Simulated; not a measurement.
# Ga2FeSe4: which magnetic order is lowest

Aim: find out whether Ga2FeSe4 carries moments, and which collinear order costs least.

Program: an electronic-structure code. Level of theory: PBEsol with U = 3.6 eV on Fe d; plane-wave spin-polarised DFT, collinear, default PAW files, self-consistent single point. Results are calculated unless marked as measured.

## (1) Starting point

It takes space group P-42m (No. 111, tetragonal). Conventional cell: a = 5.517 Å, b = 5.517 Å, c = 5.745 Å, α = 90.00°, β = 90.00°, γ = 90.00°. Nearest to Ga lie 4 Se at 2.47 Å. Nearest to Fe lie 4 Se at 2.44 Å. Nearest to Se lie 1 Fe at 2.44 Å and 2 Ga at 2.47 Å. Farther neighbours and most contacts between anions are not listed.

## (2) Order 1, typed as ferro +

The first start has every moment pointing the same way.

File input.yaml:

```yaml
crystal:
  lattice:
    - [5.516532, 0.0, 0.0]
    - [0.0, 5.516532, 0.0]
    - [0.0, 0.0, 5.744866]
  atoms:
    - { symbol: Ga, position: [0.0, 0.5, 0.5] }
    - { symbol: Ga, position: [0.5, 0.0, 0.5] }
    - { symbol: Fe, position: [0.0, 0.0, 0.0], spin: 4.0 }
    - { symbol: Se, position: [0.741215, 0.741215, 0.237433] }
    - { symbol: Se, position: [0.258785, 0.258785, 0.237433] }
    - { symbol: Se, position: [0.258785, 0.741215, 0.762567] }
    - { symbol: Se, position: [0.741215, 0.258785, 0.762567] }
magnetization:
  spin_polarized: true
kpoints:
  mp_grid: { grid: [6, 6, 6] }
hamiltonian:
  xc: pbesol
  hubbard:
    sites: [{ species: Fe, l: d, u_eff: 3.6 }]
    projectors: ortho-atomic
scf:
  occupations: { method: fermi_dirac, width: 0.02 }
checkpoint:
  write: ground.run
  compress: false
  write_wavefunctions: false
  write_every: 100000
output:
  write_density: true
  write_potential: true
  elf: true
  volumetric_format: npy
```

The run is started by

```sh
$ dft run input.yaml --threads 4 --pin off --max-ram 8192MiB --backend cpu --events-out ev --progress --plain --runs-dir out
```

Numbers of over 12 decimals in the logs are rounded to 6 here.

Output:

```text
Engine: dft, aarch64-unknown-linux-gnu
Pseudopotentials: kind: paw
Pseudopotential: Ga, paw, valence charge 13, recommended cutoff 420 eV (normal), Ga.paw
Pseudopotential: Fe, paw, valence charge 16, recommended cutoff 420 eV (normal), Fe.paw
Pseudopotential: Se, paw, valence charge 16, recommended cutoff 420 eV (normal), Se.paw
Functional definition: PBEsol
  exchange = pbesol_x
  correlation = pbesol_c
Crystal: 7 atoms, lattice volume = 174.828 Å³
Basis set: ecut = 420 eV, 3399 PW (Γ)
Bands: 66, of which v1, the nominal top of the filled ones, is band 53 counted from 1 (52 counted from 0)
Symmetry: 8 space group operations
Space group: P-42m (ITA 111), of the structure as read, at distance tolerance 5.6e-5 Å
Magnetic group: BNS 111.251 (UNI 911), of the structure as read, at distance tolerance 5.6e-5 Å
k-points: 40 of 216 (time reversal used)
Non-local potential: Ga, projectors of the file, l = 0: 2, l = 1: 2, l = 2: 3, l = 3: 1
Non-local potential: Fe, projectors of the file, l = 0: 3, l = 1: 2, l = 2: 3, l = 3: 1
Non-local potential: Se, projectors of the file, l = 0: 2, l = 1: 2, l = 2: 3, l = 3: 1
PAW form: soft (Blöchl's): semilocal exchange-correlation on the pseudo side does not see the compensation charge
PAW frozen core: Ga, regenerated for the run's functional, and the local potential with it (the file was generated under x = pbe(κ = 0.804, μ = 0.219515), c = pbe(β = 0.066725))
PAW frozen core: Fe, regenerated for the run's functional, and the local potential with it (the file was generated under x = pbe(κ = 0.804, μ = 0.219515), c = pbe(β = 0.066725))
PAW frozen core: Se, regenerated for the run's functional, and the local potential with it (the file was generated under x = pbe(κ = 0.804, μ = 0.219515), c = pbe(β = 0.066725))
PAW one-centre angular grid: Ga, 590 points (default); XC on 64 Gauss nodes
PAW one-centre angular grid: Fe, 590 points (default); XC on 64 Gauss nodes
PAW one-centre angular grid: Se, 590 points (default); XC on 64 Gauss nodes
Initial density: superposition of atomic densities (chi_scale 0.1, normalization cell, long waves kept (reshape's long-wave potential 0.02 eV rms))
Starting moments: Σ|m| = 4 μB on 1 of 7 sites
Initial wavefunctions: pseudopotential atomic-orbital guess
Functional: x = pbesol(κ = 0.804, μ = 0.123457), c = pbesol(β = 0.046)
SCF iter   1: F=—  HF=-33633.404126 eV  |F-HF|=—  |Δ(HF+E_count)|=         —  Δρ=5.48e-2 (↑1.66e-2 ↓5.48e-2)  dr2=9.40e0  dr2_m=9.89e-1  M=3.942 μB ∫|m|=3.969 μB  β_m=0.30  ethr=3.10e-3  ⟨swp⟩=6.0  Hψ=18130  notcnv=0  defer=6
preconditioner: auto → Kerker (q_TF=auto, 2.510 Å⁻¹)  [metal: Δε(μ)=0.011 eV  Ē_g=12.918 eV  σ=0.020 eV  W_gap=0.14  n_scr=40 (ndim 8)  ℏωp=21.4 eV  f_vac=0.036  D(μ)=4.35/eV (n_scr^D=26)]
spin=Collinear: Kerker preconditioning applied to the charge; magnetization (m = ρ↑ − ρ↓) channel mixes plain (no charge-response kernel on spin).
SCF iter   2: F=—  HF=-33633.029917 eV  |F-HF|=—  |Δ(HF+E_count)|=   3.74e-1  Δρ=2.20e-2 (↑1.77e-2 ↓2.20e-2)  dr2=1.16e0  dr2_m=1.48e-1  M=4.001 μB ∫|m|=4.046 μB  β_m=1.00  ethr=3.10e-3  ⟨swp⟩=2.9  Hψ=11123  notcnv=0  defer=481
SCF iter   3: F=—  HF=-33633.265475 eV  |F-HF|=—  |Δ(HF+E_count)|=   2.36e-1  Δρ=1.46e-2 (↑1.22e-2 ↓1.46e-2)  dr2=7.90e-1  dr2_m=1.28e-2  M=4.000 μB ∫|m|=4.040 μB  β_m=0.30  ethr=1.10e-3  ⟨swp⟩=2.5  Hψ=9268  notcnv=0  defer=487
SCF iter   4: F=—  HF=-33633.297004 eV  |F-HF|=—  |Δ(HF+E_count)|=   3.15e-2  Δρ=8.06e-3 (↑8.06e-3 ↓3.84e-3)  dr2=6.84e-2  dr2_m=2.14e-2  M=4.000 μB ∫|m|=4.044 μB  β_m=1.00  ethr=7.46e-4  ⟨swp⟩=2.8  Hψ=10462  notcnv=0  defer=531
SCF iter   5: F=—  HF=-33633.379855 eV  |F-HF|=—  |Δ(HF+E_count)|=   8.29e-2  Δρ=2.79e-3 (↑2.79e-3 ↓1.88e-3)  dr2=4.08e-2  dr2_m=1.68e-3  M=4.000 μB ∫|m|=4.040 μB  β_m=1.00  ethr=6.46e-5  ⟨swp⟩=2.5  Hψ=10347  notcnv=0  defer=532
SCF iter   6: F=—  HF=-33633.454099 eV  |F-HF|=—  |Δ(HF+E_count)|=   7.42e-2  Δρ=1.58e-3 (↑1.58e-3 ↓1.25e-3)  dr2=6.69e-3  dr2_m=6.32e-4  M=4.000 μB ∫|m|=4.037 μB  β_m=0.30  ethr=3.85e-5  ⟨swp⟩=2.7  Hψ=10438  notcnv=0  defer=530
Mixer restart at iter 6: flushing history
spin-set hold released at iteration 6 (site moments contracting): the magnetisation degrees of freedom join the quasi-Newton model from the next iteration; the mixer history was flushed
SCF iter   7: F=—  HF=-33633.495306 eV  |F-HF|=—  |Δ(HF+E_count)|=   4.12e-2  Δρ=1.38e-3 (↑5.88e-4 ↓1.38e-3)  dr2=3.67e-3  dr2_m=6.33e-4  M=4.000 μB ∫|m|=4.034 μB  β_m=0.64  ethr=6.31e-6  ⟨swp⟩=2.5  Hψ=9665  notcnv=0  defer=530
SCF iter   8: F=—  HF=-33633.548970 eV  |F-HF|=—  |Δ(HF+E_count)|=   5.37e-2  Δρ=2.15e-3 (↑1.83e-3 ↓2.15e-3)  dr2=2.24e-2  dr2_m=4.23e-4  M=4.000 μB ∫|m|=4.033 μB  β_m=0.54  ethr=3.46e-6  ⟨swp⟩=2.8  Hψ=10474  notcnv=0  defer=523
SCF iter   9: F=—  HF=-33633.546095 eV  |F-HF|=—  |Δ(HF+E_count)|=   2.88e-3  Δρ=4.94e-4 (↑1.99e-4 ↓4.94e-4)  dr2=1.41e-3  dr2_m=8.72e-5  M=4.000 μB ∫|m|=4.031 μB  β_m=0.75  ethr=3.46e-6  ⟨swp⟩=2.5  Hψ=10414  notcnv=0  defer=525
[...]
iter 17 met the thresholds in force, and the SCF goes on: an eigenvalue changes by 0.81 meV, over its tolerance of 0.50 meV (output.eigenvalues, Limitations)
SCF iter  17: F=-33633.546190 eV  HF=-33633.546190 eV  |F-HF|=1.24e-8  |Δ(HF+E_count)|=   4.73e-9  Δρ=1.54e-6 (↑1.33e-6 ↓1.54e-6)  dr2=1.57e-8  dr2_m=1.65e-10  M=4.000 μB ∫|m|=4.031 μB  β_m=1.00  ethr=8.79e-11  ⟨swp⟩=1.0  Hψ=14531  notcnv=0
Mixer restart at iter 17: flushing history
SCF iter  18: F=-33633.546190 eV  HF=-33633.546190 eV  |F-HF|=3.22e-7  |Δ(HF+E_count)|=   5.45e-8  Δρ=7.64e-6 (↑5.24e-6 ↓7.64e-6)  dr2=3.26e-7  dr2_m=3.39e-9  M=4.000 μB ∫|m|=4.031 μB  β_m=1.00  ethr=1.48e-11  ⟨swp⟩=2.9  Hψ=9390  notcnv=0  κ⁻¹=1.0e0(r=1)
SCF iter  19: F=-33633.546190 eV  HF=-33633.546190 eV  |F-HF|=6.26e-10  |Δ(HF+E_count)|=   5.48e-8  Δρ=2.07e-7 (↑2.07e-7 ↓1.88e-7)  dr2=6.71e-10  dr2_m=9.89e-12  M=4.000 μB ∫|m|=4.031 μB  ethr=1.48e-11  ⟨swp⟩=1.0  Hψ=14843  notcnv=0
SCF 1 converged in 19 iterations: F = -33633.546190 eV  dr2 = 6.71e-10
  greatest PAW one-centre occupation: 1.004 electrons in one spin orbital (limit 2), on the Fe atom at site 2 (counted from 0), in its partial waves of l = 1
Symmetry: 4 space group operations
k-points: 44 of 216 (time reversal used)
Initial density: read from a saved state, or passed on in memory by an earlier SCF of this step, an earlier step, the calling program or the single point that the run made first
Starting moments: Σ|m| = 4 μB on 1 of 7 sites; this step starts from the density that it was given
Initial wavefunctions: those read from a saved state, or passed on in memory by an earlier step or the calling program
iter 1 solved again at ethr=1.00e-12 eV; its pass at ethr=9.43e-7 eV (dr2=6.72e-10 eV) is discarded
SCF iter   1: F=—  HF=-33633.546190 eV  |F-HF|=—  |Δ(HF+E_count)|=         —  Δρ=2.09e-7 (↑2.09e-7 ↓1.88e-7)  dr2=6.73e-10  dr2_m=1.04e-11  M=4.000 μB ∫|m|=4.031 μB  ethr=1.00e-12  ⟨swp⟩=1.0  Hψ=22492  notcnv=0
preconditioner: auto → Resta (q_TF=auto, 2.510 Å⁻¹)  ε∞=3.7  [insulator: Δε(μ)=0.509 eV  Ē_g=13.035 eV  σ=0.020 eV  W_gap=1.00  n_scr=40 (ndim 8)  ℏωp=21.4 eV  f_vac=0.100  D(μ)=0.00/eV (n_scr^D=0)  ε∞_Penn≈3.7]
spin=Collinear: Resta preconditioning applied to the charge; magnetization (m = ρ↑ − ρ↓) channel mixes plain (no charge-response kernel on spin).
SCF iter   2: F=—  HF=-33633.544159 eV  |F-HF|=—  |Δ(HF+E_count)|=   2.03e-3  Δρ=2.53e-4 (↑8.81e-5 ↓2.53e-4)  dr2=8.62e-5  dr2_m=1.27e-5  M=4.000 μB ∫|m|=4.031 μB  ethr=9.43e-7  ⟨swp⟩=1.0  Hψ=20660  notcnv=0
SCF iter   3: F=—  HF=-33633.546189 eV  |F-HF|=—  |Δ(HF+E_count)|=   2.03e-3  Δρ=1.61e-5 (↑1.43e-5 ↓1.61e-5)  dr2=1.78e-6  dr2_m=1.57e-8  M=4.000 μB ∫|m|=4.031 μB  ethr=3.19e-7  ⟨swp⟩=1.0  Hψ=12332  notcnv=0
SCF iter   4: F=-33633.546190 eV  HF=-33633.546190 eV  |F-HF|=5.09e-10  |Δ(HF+E_count)|=   8.58e-7  Δρ=2.08e-7 (↑1.57e-7 ↓2.08e-7)  dr2=6.09e-10  dr2_m=5.39e-12  M=4.000 μB ∫|m|=4.031 μB  ethr=9.43e-11  ⟨swp⟩=1.3  Hψ=12056  notcnv=0
SCF 2 converged in 4 iterations: F = -33633.546190 eV  dr2 = 6.09e-10
an SCF along what the orbitals of the run's state read of its open shells (or to have them read: on a GPU, or by another smearing), with 4 of the crystal's symmetry operations given up (44 k-points in place of 40), reached no lower state that the run goes on to. This is no proof of a minimum
SCF converged after 19 iterations
an eigenvalue changed by more than its tolerance at an iteration that met the thresholds in force, so the SCF went on 2 times, its first undamped step at iteration 17: the last check found none over its tolerance
Magnetization: 4.0000 μB (55.0000 up, 51.0000 down)
Absolute magnetization: 4.0257 μB (∫|ρ↑−ρ↓|, with the PAW one-centre terms)
Spin contamination: 0.0234 ħ² per cell (⟨S²⟩ above its minimum at these occupations)
Per-site moments (μB) at R_I (Å): [(0.012849, 1.017465), (0.012849, 1.017465), (3.366689, 1.005063), (0.035588, 1.005063), (0.035588, 1.005063), (0.035588, 1.005063), (0.035588, 1.005063)]
Free energy (F): -33633.546190 eV
Harris-Foulkes:  -33633.546190 eV  (|F-HF|=6.26e-10)
Internal energy: -33633.546190 eV  (E = F + TS)
E sigma→0 (E₀):  -33633.546190 eV
Entropy (-TS):   -0.000000 eV (-0.000 meV/atom)
Fermi energy:    6.950714 eV
--- Per-component energies (eV) ---
  E_band       = -2157.692518
  E_kinetic    = 1044.212960
  E_local      = -17790.168796  (includes V_loc(G=0)·N_el)
  E_nonlocal   = -1286.269005
  E_hartree    = 8398.424083
  E_xc         = -661.169233
  E_vxc        = -651.728582  (∫ρ·V_xc dr)
  E_hubbard    = 0.940133  (on-site DFT+U / exact-exchange correction)
  E_vhub       = -9.695583  (the Hubbard potential's part of the band-sum identity)
  E_paw        = -12713.136672  (= ΣΔE_a)
  E_vpaw       = -260.889692  (= ΣTr[D̂ρ^β])
  E_aug_tail   = -0.001700  (compensation charges beyond the density's cutoff)
  E_ewald      = -10632.316919
  E_core_change = 5.938959  (= ΣΔE_core)
  E_smearing   = -0.000000  (= −TS)
  E_closure    = -0.000000  (closes the sum)
  Σ components = -33633.546190   (vs F -33633.546190, Δ=0.00e0)
--- Band table (eV; the first three rows and the last of 80) ---
  k-point 0 ↑: bands = [... 49 lower, 4.5474, 4.5474, 5.1372, 6.5166, 6.6793, 6.6793, 7.5119, 8.5507, ... 9 higher]
  k-point 1 ↑: bands = [... 49 lower, 4.5507, 4.5507, 4.9538, 5.8441, 6.5260, 6.5260, 8.1362, 8.8755, ... 9 higher]
  k-point 2 ↑: bands = [... 49 lower, 4.5255, 4.6813, 4.6813, 5.0461, 6.1889, 6.1889, 8.8307, 9.4334, ... 9 higher]
  k-point 39 ↓: bands = [... 49 lower, 5.9836, 5.9836, 7.6190, 7.6190, 8.6070, 9.1988, 9.1988, 9.6570, ... 9 higher]
Occupation matrices written to <dir>
```

It took 1.9 min on 4 threads of Arm Neoverse V1, shared host; peak memory 2.6 GiB; 7.4 min of CPU time.

In the SCF lines HF is the Harris–Foulkes energy and dr2 the Hartree energy of the density residual, in eV; the loop may stop once dr2 is under the threshold and the program's other checks hold. Hψ counts applications of the Hamiltonian.

Site moment by atom:

```
atom  site moment (μB)
 Ga1              0.01
 Ga2              0.01
 Fe3              3.37
 Se4              0.04
 Se5              0.04
 Se6              0.04
 Se7              0.04
```

The run ends ferromagnetic, with moments up to 3.37 μB.

Spin density in the ac plane at fractional y = 0.000, with atoms of Ga and Fe within 0.2 Å of it.

Ten even steps from '0' (0.0 e/Å³) to '9' (6.8 e/Å³), each cell a mean:
```
610000000000004
100000000000000
000000000000000
000000000000000
000000000000000
000000000000000
000000000000000
000000000000000
000000000000000
000000000000000
000000000000000
000000000000000
000000000000000
310000000000002
920000000000005
```
Columns run along a (5.5 Å), rows up along c (5.7 Å). Atoms in or near the plane, at fractional coordinates: Ga at (0.50, 0.50), Fe at (0.00, 0.00).

Valence density in the ac plane at fractional y = 0.000, with atoms of Ga and Fe within 0.2 Å of it. It is the smooth field of the valence electrons, not physical close to the nuclei.

Ten steps, logarithmic in the rise over the least value, from '_' (0 e/Å³) to '@' (33 e/Å³), each cell a mean:
```
%%**::..________________..==##
==--..__________________..::==
....________________________..
______________________________
____________........__________
__________..::----....________
__________::++%%##--..________
__________::**@@%%==..________
__________..--**++::..________
__________....::....__________
______________________________
______________________________
::....____________________..::
##++::__________________..--**
@@##--..________________..++%%
```
Columns run along a (5.5 Å), rows up along c (5.7 Å). Atoms in or near the plane, at fractional coordinates: Ga at (0.50, 0.50), Fe at (0.00, 0.00).

ELF in the ac plane at fractional y = 0.000, with atoms of Ga and Fe within 0.2 Å of it. It is the smooth field of the valence electrons, not physical close to the nuclei.

Ten even steps from '_' (0.01) to '@' (0.85), each cell a mean:
```
%%**--::..__________..::::==##
==::::----::______..::--::::--
....--++++--..__..::==++==::..
..::++**++==::::::--++****==::
..::==++++==--::::--++++++--..
__..::--==--::..::::--==--..__
______::--::..____::::::..____
______..::::__..__..::::..____
____..::----::....::----::..__
__..--==++==--::::--==++==::..
..::++**++==--::::==++**++==..
..::==**++==::....--==++++--..
::..::====::..____..--==--::..
**==::::::..________..::::--++
@@##==::..__________..::::++%%
```
Columns run along a (5.5 Å), rows up along c (5.7 Å). Atoms in or near the plane, at fractional coordinates: Ga at (0.50, 0.50), Fe at (0.00, 0.00).

## (3) Order 2, typed as antiferro q=(1/2,1/2,1/2) +−

Wavevectors q are in fractions of the reciprocal vectors of the first cell as typed.

Now an order with opposed moments, at the same cutoff and smearing.

To compare like with like, the orbital state of the lowest run so far is carried over.

This order needs a doubled cell of 14 atoms.

File input.yaml:

```yaml
crystal:
  lattice:
    - [11.033064, 0.0, 0.0]
    - [5.516532, 5.516532, 0.0]
    - [5.516532, 0.0, 5.744866]
  atoms:
    - { symbol: Ga, position: [0.5, 0.5, 0.5] }
    - { symbol: Ga, position: [0.0, 0.5, 0.5] }
    - { symbol: Ga, position: [0.0, 0.0, 0.5] }
    - { symbol: Ga, position: [0.5, 0.0, 0.5] }
    - { symbol: Fe, position: [0.0, 0.0, 0.0], spin: 4.0 }
    - { symbol: Fe, position: [0.5, 0.0, 0.0], spin: -4.0 }
    - { symbol: Se, position: [0.8812835, 0.741215, 0.237433] }
    - { symbol: Se, position: [0.3812835, 0.741215, 0.237433] }
    - { symbol: Se, position: [0.8812835, 0.258785, 0.237433] }
    - { symbol: Se, position: [0.3812835, 0.258785, 0.237433] }
    - { symbol: Se, position: [0.3775015, 0.741215, 0.762567] }
    - { symbol: Se, position: [0.8775015, 0.741215, 0.762567] }
    - { symbol: Se, position: [0.8599315, 0.258785, 0.762567] }
    - { symbol: Se, position: [0.3599315, 0.258785, 0.762567] }
magnetization:
  spin_polarized: true
kpoints:
  mp_grid: { grid: [3, 6, 6] }
hamiltonian:
  xc: pbesol
  hubbard:
    occupation_matrices:
      a2_more:
        matrix:
          - [0.9968, 0.0, 0.0, 0.0, 0.0]
          - [0.0, 0.9921, 0.0, 0.0, 0.0]
          - [0.0, 0.0, 0.9921, 0.0, 0.0]
          - [0.0, 0.0, 0.0, 0.9871, 0.0]
          - [0.0, 0.0, 0.0, 0.0, 0.9888]
      a2_less:
        matrix:
          - [0.0687, 0.0, 0.0, 0.0, 0.0]
          - [0.0, 0.1705, 0.0, 0.0, 0.0]
          - [0.0, 0.0, 0.1705, 0.0, 0.0]
          - [0.0, 0.0, 0.0, 0.9596, 0.0]
          - [0.0, 0.0, 0.0, 0.0, 0.1049]
    sites:
      - { site: 4, l: d, u_eff: 3.6, starting_ns: [{ spin: up, occupation_matrix: a2_more }, { spin: down, occupation_matrix: a2_less }] }
      - { site: 5, l: d, u_eff: 3.6, starting_ns: [{ spin: up, occupation_matrix: a2_less }, { spin: down, occupation_matrix: a2_more }] }
    projectors: ortho-atomic
scf:
  occupations: { method: fermi_dirac, width: 0.02 }
  lower_state_search: "off"
checkpoint:
  write: ground.run
  compress: false
  write_wavefunctions: false
  write_every: 100000
```

Output:

```text
[...]
Crystal: 14 atoms, lattice volume = 349.657 Å³
Basis set: ecut = 420 eV, 6831 PW (Γ)
Bands: 132, of which v1, the nominal top of the filled ones, is band 106 counted from 1 (105 counted from 0)
Symmetry: 8 space group operations
[...]
k-points: 20 of 108 (time reversal used)
[...]
Starting moments: Σ|m| = 8 μB on 2 of 14 sites
Starting magnetic order: antiferromagnet; a translation exchanges its spin sublattices: spin-degenerate at every k-point
[...]
the translation (0.5, 0, 0) carries every atom to within crystal.symmetry.tolerance of an atom of its element with the starting moment reversed, but both spin channels are solved: the dense FFT box has an odd point count along it
SCF iter   1: F=—  HF=-67268.674129 eV  |F-HF|=—  |Δ(HF+E_count)|=         —  Δρ=4.11e-2 (↑4.11e-2 ↓4.11e-2)  dr2=1.71e1  dr2_m=2.08e0  M=0.000 μB ∫|m|=7.522 μB  β_m=0.30  ethr=3.10e-3  ⟨swp⟩=6.0  Hψ=18106  notcnv=0  defer=85
[...]
SCF iter  14: F=-67267.106906 eV  HF=-67267.106906 eV  |F-HF|=9.98e-9  |Δ(HF+E_count)|=   5.01e-8  Δρ=1.08e-6 (↑1.08e-6 ↓8.29e-7)  dr2=8.89e-9  dr2_m=7.82e-10  M=0.000 μB ∫|m|=7.932 μB  ethr=4.72e-11  ⟨swp⟩=3.0  Hψ=13285  notcnv=0
SCF 1 converged in 14 iterations: F = -67267.106906 eV  dr2 = 8.89e-9
[...]
SCF converged after 14 iterations
Magnetization: 0.0000 μB (106.0000 up, 106.0000 down)
Absolute magnetization: 7.9275 μB (∫|ρ↑−ρ↓|, with the PAW one-centre terms)
[...]
Per-site moments (μB) at R_I (Å): [(1.357805247541429e-8, 1.017465), (1.3578052460837729e-8, 1.017465), (1.3578052269720072e-8, 1.017465), (1.3578052331582797e-8, 1.017465), (3.362634, 1.005063), (-3.362638, 1.005063), (0.027582, 1.005063), (-0.027581, 1.005063), (0.027582, 1.005063), (-0.027581, 1.005063), (0.027582, 1.005063), (-0.027581, 1.005063), (0.027582, 1.005063), (-0.027581, 1.005063)]
Free energy (F): -67267.106906 eV
[...]
Internal energy: -67267.106906 eV  (E = F + TS)
E sigma→0 (E₀):  -67267.106906 eV
Fermi energy:    6.978277 eV
[...]
--- Specified on-site occupations, and those of the state reported ---
  electrons in the specified blocks: 12.8622 specified, 12.8676 found
  site 4 (l=d) ↓: largest change of an orbital's occupation 0.0024; electrons 1.4742 specified, 1.4777 found; spectral distance 0.0026
  site 5 (l=d) ↑: largest change of an orbital's occupation 0.0024; electrons 1.4742 specified, 1.4777 found; spectral distance 0.0026
[...]
Occupation matrices written to <dir>
```

Wall time 81 s (4 threads); peak memory 2.3 GiB.

Site moment by atom:

```
atom  site moment (μB)
 Ga1              0.00
 Ga2              0.00
 Ga3              0.00
 Ga4              0.00
 Fe5              3.36
 Fe6             -3.36
 Se7              0.03
 Se8             -0.03
 Se9              0.03
Se10             -0.03
Se11              0.03
Se12             -0.03
Se13              0.03
Se14             -0.03
```

The run ends antiferromagnetic, with moments up to 3.36 μB, 1.04 meV an atom below the first run in free energy.

(Part 1 of 3 ends here.)

[Logs and program files are shortened in this print: banners, set-up blocks, solver, clock and traceback lines can be left out without a mark of their own.]

[Logs are printed without paths, hosts, clocks, repeated set-up lines and the standing remarks that a program may print on its own settings, such as how far it seeks lower states.]

[Hosts, paths, dates, database ids (printed as entryN), source tags and the programs' standing remarks are cut or masked in the printed files.]

[Where a cell is said to come from a database of computed structures, the database is the Materials Project.]
